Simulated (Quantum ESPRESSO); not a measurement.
# Bands by layer and vacuum level of the (110) face of bcc K (4-atom slab), part 4 of 6

Wanted: the bands by layer, the work function or ionisation potential, and valence spectra of the (110) face of bcc K (4-atom slab).

Quantum ESPRESSO 7.5; DFT, PBEsol, plane waves, ultrasoft GBRV pseudopotentials, scalar-relativistic.

So far, work function, upper face (eV): step 4 (planar potential and vacuum level) 2.42.

### Step 6. Bands by layer

The bands are solved at chosen points on the fixed potential, and their plane-wave coefficients give each state's share by layer.

The input, bands.in:

```
&control
  calculation = 'bands'
  prefix = 'pes'
  outdir = './tmp'
  pseudo_dir = './pp'
  verbosity = 'high'
/
&system
  ibrav = 0
  nat = 4
  ntyp = 1
  ecutwfc = 40.0
  ecutrho = 200.0
  occupations = 'smearing'
  nbnd = 34
  smearing = 'fd'
  degauss = 0.00367
/
&electrons
  conv_thr = 2.4e-08
  mixing_beta = 0.3
  electron_maxstep = 120
  mixing_mode = 'local-TF'
  diago_full_acc = .true.
/
ATOMIC_SPECIES
K 39.0983 k_pbesol_v1.4.uspp.F.UPF
CELL_PARAMETERS angstrom
 4.524982670 0.000000000 0.000000000
 -6.033308710 4.266194380 0.000000000
 0.000000000 0.000000000 24.083898970
ATOMIC_POSITIONS crystal
K 0.999999700 1.000000000 0.730110120
K 0.999999800 0.500000000 0.576703360
K 0.999999700 1.000000000 0.423296620
K 0.999999800 0.500000000 0.269889860
K_POINTS crystal
40
 0.50000000 0.00000000 0.00000000 1
 0.45833333 0.00000000 0.00000000 1
 0.41666667 0.00000000 0.00000000 1
 0.37500000 0.00000000 0.00000000 1
 0.33333333 0.00000000 0.00000000 1
 0.29166667 0.00000000 0.00000000 1
 ! [... 32 more points ...]
 0.05000000 0.05000000 0.00000000 1
 0.02500000 0.02500000 0.00000000 1
```

Launch:

```console
> OMP_NUM_THREADS=1 mpirun -n 4 pw.x -nk 4 -in bands.in > bands.out
```

The log of the run:

```text
[banner, memory and clock lines left out]
Program PWSCF v.7.5 starts

          URL

     Atomic positions and unit cell read from directory:
     ./tmp/pes.save/

     Message from routine setup:
     using ibrav=0 with symmetry is DISCOURAGED, use correct ibrav instead

     G-vector sticks info

     bravais-lattice index     =            0
     lattice parameter (alat)  =       8.5510  a.u.
     unit-cell volume          =    3137.4799 (a.u.)^3
     number of atoms/cell      =            4
     number of atomic types    =            1
     number of electrons       =        36.00
     number of Kohn-Sham states=           34
     kinetic-energy cutoff     =      40.0000  Ry
     charge density cutoff     =     200.0000  Ry
     Exchange-correlation= SLA  PW   PSX  PSC
                           (   1   4  10   8   0   0   0)

     celldm(1)=   8.550978  celldm(2)=   0.000000  celldm(3)=   0.000000
     celldm(4)=   0.000000  celldm(5)=   0.000000  celldm(6)=   0.000000

     crystal axes: (cart. coord. in units of alat)
               a(1) = (   1.000000   0.000000   0.000000 )
               a(2) = (  -1.333333   0.942809   0.000000 )
               a(3) = (   0.000000   0.000000   5.322429 )

     reciprocal axes: (cart. coord. in units 2 pi/alat)
               b(1) = (  1.000000  1.414213 -0.000000 )
               b(2) = (  0.000000  1.060660  0.000000 )
               b(3) = (  0.000000 -0.000000  0.187884 )

     PseudoPot. # 1 for K  read from file:
     ./pp/k_pbesol_v1.4.uspp.F.UPF
     Pseudo is Ultrasoft + core correction, Zval =  9.0
     Generated by new atomic code, or converted to UPF format
     Using radial grid of  841 points,  6 beta functions with:
                l(1) =   0
                l(2) =   0
                l(3) =   1
                l(4) =   1
                l(5) =   2
                l(6) =   2
     Q(r) pseudized with  6 coefficients,  rinner =    1.500   1.500   1.500
                                                       1.500   1.500

     atomic species   valence    mass     pseudopotential
     K                 9.00    39.09830     K ( 1.00)

      4 Sym. Ops., with inversion, found ( 2 have fractional translation)

                                    s                        frac. trans.

      isym =  1     identity

 cryst.   s( 1) = (     1          0          0      )
                  (     0          1          0      )
                  (     0          0          1      )

 cart.    s( 1) = (  1.0000000 -0.0000000  0.0000000 )
                  (  0.0000000  1.0000000  0.0000000 )
                  (  0.0000000  0.0000000  1.0000000 )

      isym =  2     180 deg rotation - cart. axis [0,0,1]

 cryst.   s( 2) = (    -1          0          0      )
                  (     0         -1          0      )
                  (     0          0          1      )

 cart.    s( 2) = ( -1.0000000  0.0000000  0.0000000 )
                  (  0.0000000 -1.0000000  0.0000000 )
                  (  0.0000000  0.0000000  1.0000000 )

      isym =  3     inversion

 cryst.   s( 3) = (    -1          0          0      )    f =(  0.0000005 )
                  (     0         -1          0      )       (  0.5000000 )
                  (     0          0         -1      )       (  0.0000000 )

 cart.    s( 3) = ( -1.0000000  0.0000000  0.0000000 )    f =( -0.6666660 )
                  (  0.0000000 -1.0000000  0.0000000 )       (  0.4714045 )
                  (  0.0000000  0.0000000 -1.0000000 )       (  0.0000001 )

      isym =  4     inv. 180 deg rotation - cart. axis [0,0,1]

 cryst.   s( 4) = (     1          0          0      )    f =(  0.0000001 )
                  (     0          1          0      )       (  0.5000000 )
                  (     0          0         -1      )       (  0.0000000 )

 cart.    s( 4) = (  1.0000000 -0.0000000  0.0000000 )    f =( -0.6666664 )
                  (  0.0000000  1.0000000  0.0000000 )       (  0.4714045 )
                  (  0.0000000  0.0000000 -1.0000000 )       (  0.0000001 )

   Cartesian axes

     site n.     atom                  positions (alat units)
         1        K      tau(   1) = (  -0.3333333   0.9428090   3.8859593  )
         2        K      tau(   2) = (   0.3333333   0.4714045   3.0694627  )
         3        K      tau(   3) = (  -0.3333333   0.9428090   2.2529662  )
         4        K      tau(   4) = (   0.3333333   0.4714045   1.4364696  )

   Crystallographic axes

     site n.     atom                  positions (cryst. coord.)
         1        K      tau(   1) = (  0.9999997  1.0000000  0.7301101  )
         2        K      tau(   2) = (  0.9999998  0.5000000  0.5767034  )
         3        K      tau(   3) = (  0.9999997  1.0000000  0.4232966  )
         4        K      tau(   4) = (  0.9999998  0.5000000  0.2698899  )

     number of k points=    40  Fermi-Dirac smearing, width (Ry)=  0.0037
                       cart. coord. in units 2pi/alat
        k(    1) = (   0.5000000   0.7071066   0.0000000), wk =   0.0500000
        k(    2) = (   0.4583333   0.6481811   0.0000000), wk =   0.0500000
        k(    3) = (   0.4166667   0.5892555   0.0000000), wk =   0.0500000
        k(    4) = (   0.3750000   0.5303300   0.0000000), wk =   0.0500000
        k(    5) = (   0.3333333   0.4714044   0.0000000), wk =   0.0500000
        k(    6) = (   0.2916667   0.4124789   0.0000000), wk =   0.0500000
        k(    7) = (   0.2500000   0.3535533   0.0000000), wk =   0.0500000
        k(    8) = (   0.2083333   0.2946278   0.0000000), wk =   0.0500000
        k(    9) = (   0.1666667   0.2357022   0.0000000), wk =   0.0500000
        k(   10) = (   0.1250000   0.1767767   0.0000000), wk =   0.0500000
        k(   11) = (   0.0833333   0.1178511   0.0000000), wk =   0.0500000
        k(   12) = (   0.0416667   0.0589256   0.0000000), wk =   0.0500000
        k(   13) = (   0.0000000   0.0000000   0.0000000), wk =   0.0500000
        k(   14) = (   0.0000000   0.0662913   0.0000000), wk =   0.0500000
        k(   15) = (   0.0000000   0.1325825   0.0000000), wk =   0.0500000
        k(   16) = (   0.0000000   0.1988738   0.0000000), wk =   0.0500000
[...]
cryst. coord.
[...]
k(   33) = (   0.2000000   0.2000000   0.0000000), wk =   0.0500000
        k(   34) = (   0.1750000   0.1750000   0.0000000), wk =   0.0500000
        k(   35) = (   0.1500000   0.1500000   0.0000000), wk =   0.0500000
        k(   36) = (   0.1250000   0.1250000   0.0000000), wk =   0.0500000
        k(   37) = (   0.1000000   0.1000000   0.0000000), wk =   0.0500000
        k(   38) = (   0.0750000   0.0750000   0.0000000), wk =   0.0500000
        k(   39) = (   0.0500000   0.0500000   0.0000000), wk =   0.0500000
        k(   40) = (   0.0250000   0.0250000   0.0000000), wk =   0.0500000

     Dense  grid:   149973 G-vectors     FFT dimensions: (  40,  64, 216)

     Smooth grid:   107141 G-vectors     FFT dimensions: (  36,  60, 192)

     Dynamical RAM for                 wfc:       6.95 MB

     Dynamical RAM for     wfc (w. buffer):       6.95 MB

     Dynamical RAM for           str. fact:       2.29 MB

     Dynamical RAM for           local pot:       0.00 MB

     Dynamical RAM for          nlocal pot:      14.73 MB

     Dynamical RAM for                qrad:       1.14 MB

     Dynamical RAM for          rho,v,vnew:      19.52 MB

     Dynamical RAM for           G-vectors:       9.40 MB

     Dynamical RAM for          h,s,v(r/c):       0.21 MB

     Dynamical RAM for          <psi|beta>:       0.04 MB

     Dynamical RAM for                 psi:      13.91 MB

     Dynamical RAM for                hpsi:      13.91 MB

     Dynamical RAM for                spsi:      13.91 MB

     Dynamical RAM for      wfcinit/wfcrot:      13.93 MB

     Dynamical RAM for           addusdens:     110.41 MB

     The potential is recalculated from file :
     ./tmp/pes.save/charge-density

     negative rho (up, down):  1.649E-08 0.000E+00
     Starting wfcs are   32 randomized atomic wfcs +    2 random wfcs

     Band Structure Calculation
     Davidson diagonalization with overlap

     Computing kpt #:     1  of    10 on this pool
     c_bands:  1 eigenvalues not converged

     Computing kpt #:     2  of    10 on this pool
     c_bands:  1 eigenvalues not converged

     Computing kpt #:     3  of    10 on this pool

     Computing kpt #:     4  of    10 on this pool
     c_bands:  1 eigenvalues not converged

     Computing kpt #:     5  of    10 on this pool
     c_bands:  1 eigenvalues not converged

     Computing kpt #:     6  of    10 on this pool

     Computing kpt #:     7  of    10 on this pool

     Computing kpt #:     8  of    10 on this pool
     c_bands:  1 eigenvalues not converged

     Computing kpt #:     9  of    10 on this pool

     Computing kpt #:    10  of    10 on this pool
     c_bands:  1 eigenvalues not converged

     ethr =  6.67E-11,  avg # of iterations =111.0

     End of band structure calculation

          k = 0.5000 0.7071 0.0000 ( 13252 PWs)   bands (ev):

   -31.9010 -31.9010 -31.6789 -31.6770 -15.4663 -15.4663 -15.4464 -15.4462
   -15.4345 -15.4345 -15.2571 -15.2459 -15.2337 -15.2224 -15.2195 -15.1954
     0.8682   1.0536   1.2355   1.2473   1.6078   1.7113   1.9442   2.2848
     2.3638   3.3587   3.4953   3.5057   3.6082   3.7388   3.7646   3.8282
     4.1779   4.5670

          k = 0.4583 0.6482 0.0000 ( 13316 PWs)   bands (ev):

   -31.9011 -31.9011 -31.6789 -31.6771 -15.4654 -15.4654 -15.4465 -15.4464
   -15.4352 -15.4351 -15.2561 -15.2450 -15.2344 -15.2247 -15.2176 -15.1958
     0.9128   1.0748   1.2697   1.2760   1.6333   1.7234   1.8719   2.3105
     2.3945   3.0065   3.2206   3.2940   3.7248   3.7596   3.7640   4.0500
     4.1737   4.3800

          k = 0.4167 0.5893 0.0000 ( 13320 PWs)   bands (ev):

   -31.9012 -31.9012 -31.6790 -31.6774 -15.4620 -15.4618 -15.4468 -15.4467
   -15.4361 -15.4361 -15.2522 -15.2420 -15.2355 -15.2279 -15.2145 -15.1969
     1.0429   1.1388   1.3368   1.3900   1.6182   1.6994   1.7091   2.3869
     2.4871   2.6011   2.7375   3.1221   3.4220   3.5681   3.7763   4.1685
     4.2325   4.5628

          k = 0.3750 0.5303 0.0000 ( 13366 PWs)   bands (ev):

   -31.9015 -31.9015 -31.6791 -31.6778 -15.4567 -15.4566 -15.4475 -15.4474
   -15.4371 -15.4371 -15.2464 -15.2372 -15.2365 -15.2309 -15.2114 -15.1989
     1.1928   1.2462   1.2464   1.4486   1.4489   1.5332   1.8333   2.2727
     2.4523   2.5113   2.6416   2.9523   2.9650   3.3903   3.8251   4.1799
     4.4592   4.8061

          k = 0.3333 0.4714 0.0000 ( 13382 PWs)   bands (ev):

[...]
4.4466   4.6052

          k = 0.2917 0.4125 0.0000 ( 13434 PWs)   bands (ev):

[...]
4.1547   4.3273

          k = 0.2500 0.3536 0.0000 ( 13426 PWs)   bands (ev):

[...]
4.1115   4.4881

          k = 0.2083 0.2946 0.0000 ( 13410 PWs)   bands (ev):

[...]
4.3137   4.7068

          k = 0.1667 0.2357 0.0000 ( 13442 PWs)   bands (ev):

[...]
4.4427   4.9139

          k = 0.1250 0.1768 0.0000 ( 13424 PWs)   bands (ev):

[...]
4.7722   5.0194

          k = 0.0833 0.1179 0.0000 ( 13424 PWs)   bands (ev):

[...]
4.9965   5.1209

          k = 0.0417 0.0589 0.0000 ( 13428 PWs)   bands (ev):

[...]
5.0067   5.2407

          k = 0.0000 0.0000 0.0000 ( 13425 PWs)   bands (ev):

[...]
5.0263   5.2183

          k = 0.0000 0.0663 0.0000 ( 13423 PWs)   bands (ev):

[...]
5.0081   5.1549

          k = 0.0000 0.1326 0.0000 ( 13420 PWs)   bands (ev):

[...]
4.9971   5.0801

          k = 0.0000 0.1989 0.0000 ( 13423 PWs)   bands (ev):

[...]
k = 0.2000 0.4950 0.0000 ( 13415 PWs)   bands (ev):

[...]
4.3437   4.4490

          k = 0.1750 0.4331 0.0000 ( 13405 PWs)   bands (ev):

[...]
4.3802   4.5353

          k = 0.1500 0.3712 0.0000 ( 13419 PWs)   bands (ev):

[...]
4.4501   4.7245

          k = 0.1250 0.3094 0.0000 ( 13420 PWs)   bands (ev):

[...]
4.5460   4.7945

          k = 0.1000 0.2475 0.0000 ( 13412 PWs)   bands (ev):

[...]
4.7219   4.9852

          k = 0.0750 0.1856 0.0000 ( 13411 PWs)   bands (ev):

[...]
4.9467   5.0317

          k = 0.0500 0.1237 0.0000 ( 13423 PWs)   bands (ev):

   -31.9050 -31.9050 -31.6831 -31.6809 -15.4566 -15.4565 -15.4126 -15.4126
   -15.4052 -15.4052 -15.2364 -15.2126 -15.1982 -15.1976 -15.1906 -15.1899
    -1.6331  -1.2620  -0.6412   0.1462   1.0076   1.6982   2.2344   3.1828
     3.1873   3.2656   3.3872   3.7468   4.2042   4.3450   4.3544   4.8348
     4.9973   5.1879

          k = 0.0250 0.0619 0.0000 ( 13422 PWs)   bands (ev):

   -31.9052 -31.9052 -31.6834 -31.6810 -15.4573 -15.4571 -15.4091 -15.4090
   -15.4030 -15.4029 -15.2376 -15.2082 -15.1991 -15.1945 -15.1878 -15.1877
    -1.7453  -1.3719  -0.7485   0.0416   0.9376   1.6139   2.1585   3.1420
     3.2311   3.4317   3.6124   3.9624   4.3576   4.3771   4.4817   4.7631
     5.0086   5.2242

     XML data file, pseudopotentials, collected wavefunctions

                                        0.00s GPU  (    1169 calls)
```

The job ended after 3.9 min (4 MPI ranks of Arm Neoverse V1, shared host; 16 min of CPU time).

A(k,E), total over k along the path and E. Zero: Fermi level.

Ten even steps from '0' (0.0 eV⁻¹) to '9' (7.0 eV⁻¹), each cell a mean:
```
753477767666777768843767667667
257545222555235653466553223553
567764212353543457665542112544
665742222245545423655522222345
799322111235445222355321111244
433221222123552111254111221125
000321111212542222322212112124
000221121122013333101221111221
000022222231000221000222222220
000003222310000000000022222200
000000232100000000000002332000
000000000000000000000000000000
000000000000000000000000000000
000000000000000000000000000000
000000000000000000000000000000
000000000000000000000000000000
000000000000000000000000000000
000000000000000000000000000000
000000000000000000000000000000
000000000000000000000000000000
000000000000000000000000000000
000000000000000000000000000000
```
Columns: k along the path (Å⁻¹) from 0 to 4.53 (not evenly spaced); rows upwards: E (eV) from -7.7 to 3.28.

A(k,E), top over k along the path and E. Zero: Fermi level.

Ten even steps from '_' (0.00 eV⁻¹) to '@' (1.88 eV⁻¹), each cell a mean:
```
####==++**++**++****++**%%####**++**@@++--**++##++++##++++##
::++@@**====......====++::--++++**----**##++==::....--==++--
##%%%%##**--......--++==++++--====******++++==......::====++
**++++**--::::::::::--++**++++==::--**++++==::::::::::--++++
##%%%%--::::..::..::--++++++++::::----++++--::..::....::==++
--::::::::..::::::..::--++++::......::==--....::::::....::++
______--::........::..--==--::::::::--::::::::::....::..::--
______..::::........::::__..::------..__..::::........::::..
________::::::::::::::________....________::::::::::::::..__
__________::::::::::________________________::--::::--..____
____________..::..____________________________..::::..______
____________________________________________________________
____________________________________________________________
____________________________________________________________
____________________________________________________________
____________________________________________________________
____________________________________________________________
____________________________________________________________
____________________________________________________________
____________________________________________________________
____________________________________________________________
____________________________________________________________
```
Columns: k along the path (Å⁻¹) from 0 to 4.53 (not evenly spaced); rows upwards: E (eV) from -7.7 to 3.28.

A(k,E), middle over k along the path and E. Zero: Fermi level.

Values in eV⁻¹, 12 rows by 16 columns, each cell a mean:
```
0.73 0.49 0.85 0.74 0.70 0.76 0.80 0.87 0.97 0.90 0.71 0.78 0.80 0.62 0.80 0.78
0.65 1.05 0.84 0.21 0.19 0.67 0.53 0.58 0.74 0.94 0.83 0.81 0.30 0.16 0.55 0.58
1.40 1.14 0.29 0.26 0.26 0.39 0.75 0.71 0.33 0.39 0.92 0.47 0.25 0.27 0.28 0.72
0.19 0.33 0.32 0.19 0.19 0.30 0.77 0.59 0.38 0.43 0.56 0.37 0.20 0.19 0.25 0.63
0.02 0.06 0.39 0.34 0.34 0.40 0.15 0.26 0.42 0.30 0.06 0.37 0.34 0.33 0.37 0.25
0.01 0.01 0.17 0.41 0.41 0.20 0.02 0.02 0.03 0.02 0.01 0.10 0.40 0.41 0.31 0.02
0.01 0.01 0.01 0.05 0.05 0.01 0.01 0.01 0.01 0.01 0.01 0.01 0.04 0.06 0.02 0.01
0.00 0.00 0.01 0.01 0.01 0.01 0.00 0.00 0.00 0.00 0.00 0.01 0.01 0.01 0.01 0.00
0.00 0.00 0.00 0.00 0.00 0.00 0.00 0.00 0.00 0.00 0.00 0.00 0.00 0.00 0.00 0.00
0.00 0.00 0.00 0.00 0.00 0.00 0.00 0.00 0.00 0.00 0.00 0.00 0.00 0.00 0.00 0.00
0.00 0.00 0.00 0.00 0.00 0.00 0.00 0.00 0.00 0.00 0.00 0.00 0.00 0.00 0.00 0.00
0.00 0.00 0.00 0.00 0.00 0.00 0.00 0.00 0.00 0.00 0.00 0.00 0.00 0.00 0.00 0.00
```
Columns: k along the path (Å⁻¹) from 0 to 4.53 (not evenly spaced); rows upwards: E (eV) from -7.7 to 3.28.

Peaks of A(k,E) at the labelled points: for each region the eleven nearest the zero at most, each over 6 % of that point's highest, and the highest may be left out; weight and spread sum the levels within three half widths or 0.3 eV, so near peaks share levels. Peaks of the spectral function, the first 40 of 104 rows:

| point | weight on | E (eV) | A (1/eV) | weight near the peak | rms spread of levels (eV) |
| --- | --- | --- | --- | --- | --- |
| (½,0) | total | 0.6 | 4.587 | 2 | 0.093 |
| (½,0) | total | 0.78 | 5.646 | 4 | 0.155 |
| (½,0) | total | 0.96 | 7.741 | 3 | 0.089 |
| (½,0) | total | 1.38 | 6.06 | 3 | 0.141 |
| (½,0) | total | 1.66 | 4.634 | 2 | 0.116 |
| (½,0) | total | 2.04 | 6.09 | 2 | 0.039 |
| (½,0) | total | 3.22 | 10.25 | 6 | 0.142 |
| (½,0) | top | 0.96 | 2.207 | 0.75 | 0.072 |
| (½,0) | top | 1.4 | 1.684 | 0.705 | 0.122 |
| (½,0) | top | 1.64 | 0.973 | 0.498 | 0.108 |
| (½,0) | top | 2.04 | 2.401 | 0.824 | 0.039 |
| (½,0) | top | 3.22 | 2.692 | 1.465 | 0.138 |
| (½,0) | middle | 0.6 | 1.604 | 0.787 | 0.093 |
| (½,0) | middle | 0.76 | 1.728 | 0.897 | 0.126 |
| (½,0) | middle | 1.34 | 2.063 | 0.698 | 0.049 |
| (½,0) | middle | 1.66 | 1.351 | 0.559 | 0.115 |
| (½,0) | middle | 2.04 | 0.401 | 0.085 | 0.037 |
| (½,0) | middle | 3.22 | 2.066 | 1.418 | 0.147 |
| Γ | total | -2.06 | 3.435 | 1 | 0 |
| Γ | total | -1.7 | 3.506 | 1 | 0 |
| Γ | total | -1.08 | 3.349 | 1 | 0 |
| Γ | total | -0.28 | 3.33 | 1 | 0 |
| Γ | total | 0.62 | 3.336 | 1 | 0 |
| Γ | total | 1.3 | 3.426 | 1 | 0 |
| Γ | total | 1.84 | 3.408 | 1 | 0 |
| Γ | total | 2.9 | 5.646 | 2 | 0.048 |
| Γ | total | 3.24 | 4.616 | 2 | 0.089 |
| Γ | top | -2.06 | 0.552 | 0.146 | 0 |
| Γ | top | -1.7 | 1.128 | 0.335 | 0 |
| Γ | top | -1.08 | 1.07 | 0.322 | 0 |
| Γ | top | -0.28 | 0.838 | 0.25 | 0 |
| Γ | top | 0.62 | 1.014 | 0.305 | 0 |
| Γ | top | 1.3 | 1.107 | 0.33 | 0 |
| Γ | top | 1.84 | 0.637 | 0.18 | 0 |
| Γ | top | 2.92 | 1.189 | 0.406 | 0.047 |
| Γ | middle | -2.06 | 1.227 | 0.381 | 0 |
| Γ | middle | -1.7 | 0.264 | 0.048 | 0 |
| Γ | middle | -1.08 | 1.004 | 0.309 | 0 |
| Γ | middle | -0.28 | 0.563 | 0.167 | 0 |
| Γ | middle | 0.62 | 0.522 | 0.156 | 0 |

[end of part 4 of 6]

[Logs are printed without paths, hosts, clocks, repeated set-up lines and the standing remarks that a program may print on its own settings, such as how far it seeks lower states.]

[Hosts, paths, dates, database ids (printed as entryN), source tags and the programs' standing remarks are cut or masked in the printed files.]

[Maps of the electrostatic potential energy from the unnamed code leave out the sawtooth potential of an applied field or a dipole correction, so their vacuum need not be flat; work functions include it.]
